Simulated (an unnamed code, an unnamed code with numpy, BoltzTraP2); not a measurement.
## TlBr: hole mobility, acoustic against temperature, fitted and tested on a withheld row

System: TlBr, 2 Tl and 2 Br in the cell, space group Cmcm. Cell as run: a = 6.313, b = 6.313, c = 4.729 Å, angles 90.0, 90.0, 140.4°, 4 atoms. From the study “TlBr: polar coupling, polarons and model mobilities”.

Method: DFT LDA, scalar-relativistic, plane waves, PAW (unnamed code). Settings shared by all rows: cutoff 420 eV. The relaxation-time mobilities include in-scattering, computed again from the inputs after a first pass without it. The continuum model cannot tell whether a carrier traps itself on a few atoms, as holes do in many halides and oxides. Two models stand side by side: the polaron model dresses the carrier and counts polar modes alone, while the relaxation-time model keeps the bare mass and adds acoustic and impurity scattering, so their mobilities need not agree. Hellwarth's formula also reads low where kT is well under the phonon energy, by about 3kT/2ħω. These are closed-form models on parabolic, isotropic bands, good for trends.

Models at n = N_ionised = 1e16 cm^-3; no intervalley or optical deformation scattering.

The table, with one value held back:

```csv
temperature (K),"hole mobility, acoustic (cm²/Vs)"
100,21100
150,11500
200,7460
300,?
400,2640
500,1890
700,1140
```

**Question.** What hole mobility, acoustic should the row at temperature = 300 K hold? Fit a suitable law to the other rows.

**Law.** Phonon-limited mobilities often follow a power of the temperature over a limited range, a straight line of ln μ against ln T. Only rows from 200 K up are used. In symbols, ln μ = c0 + c1 ln T, with hole mobility, acoustic in cm²/Vs.

**Fit.** Least squares on 4 rows: the means are 6.01388 for ln T and 7.84473 for ln μ; the sums about the means are Sxx = 0.841449 and Sxy = -1.26153. So c1 = Sxy/Sxx = -1.4992 and c0 = 7.84473 − c1 × 6.01388 = 16.861.

```csv
temperature (K),ln T,ln μ,computed,fit,computed − fit
200,5.2983,8.9173,7460,7463.6,-3.6
400,5.9915,7.8785,2640,2640.0,0.0
500,6.2146,7.5443,1890,1889.5,0.5
700,6.5511,7.0388,1140,1140.9,-0.9
```

The exponent is c1 = -1.5, so μ goes as T^-1.5 over this range. This recovers the T^(−3/2) law that the deformation-potential formula has built in.

**Prediction.** At temperature = 300 K, ln T = 5.7038, the fit gives ln μ = 8.3099, so the law predicts 4063.8 cm²/Vs. The computed value is 4060 cm²/Vs, 3.8 below the prediction (0.1 % of it). The row lies between fitted rows, so this is an interpolation.

Wall times in the study that this comes from, which may hold more runs than are used here (LDA, TlBr, 4 atoms), all on 2 threads of Intel Xeon 6975P-C (Granite Rapids), shared host:

| program | run | k-mesh | cutoff | dense mesh | runs | wall time |
| --- | --- | --- | --- | --- | --- | --- |
| unnamed code | SCF | 4×4×4 | 420 eV | – | 1 | 1.2 s |
| unnamed code | cell relaxation | 8×8×6 | 420 eV | – | 3 | 7 to 19 s each |
| unnamed code | SCF, dense-mesh levels and bands, from a saved state | 8×8×6 | 420 eV | 14×14×12 | 1 | 17 s |
| unnamed code | SCF and states at listed k-points, from a saved state | 8×8×6 | 420 eV | – | 3 | 5.8 to 9.6 s each |
| BoltzTraP2 | BoltzTraP2 interpolation and integration | – | – | 14×14×12 | 1 | 5.3 s |
| unnamed code | relaxation of atoms and states at listed k-points | 6×6×6 | 420 eV | – | 8 | 6.8 to 8.1 s each |
| unnamed code | relaxation of atoms | 6×6×6 | 420 eV | – | 1 | 7.4 s |
| unnamed code | DFPT phonons | 8×8×6 | 420 eV | – | 1 | 3.9 min |

[Launcher and loader lines and one remark on files are left out of these logs.]

[Logs are printed without paths, hosts, clocks, repeated set-up lines and the standing remarks that a program may print on its own settings, such as how far it seeks lower states.]

[Hosts, paths, dates, database ids (printed as entryN), source tags and the programs' standing remarks are cut or masked in the printed files.]
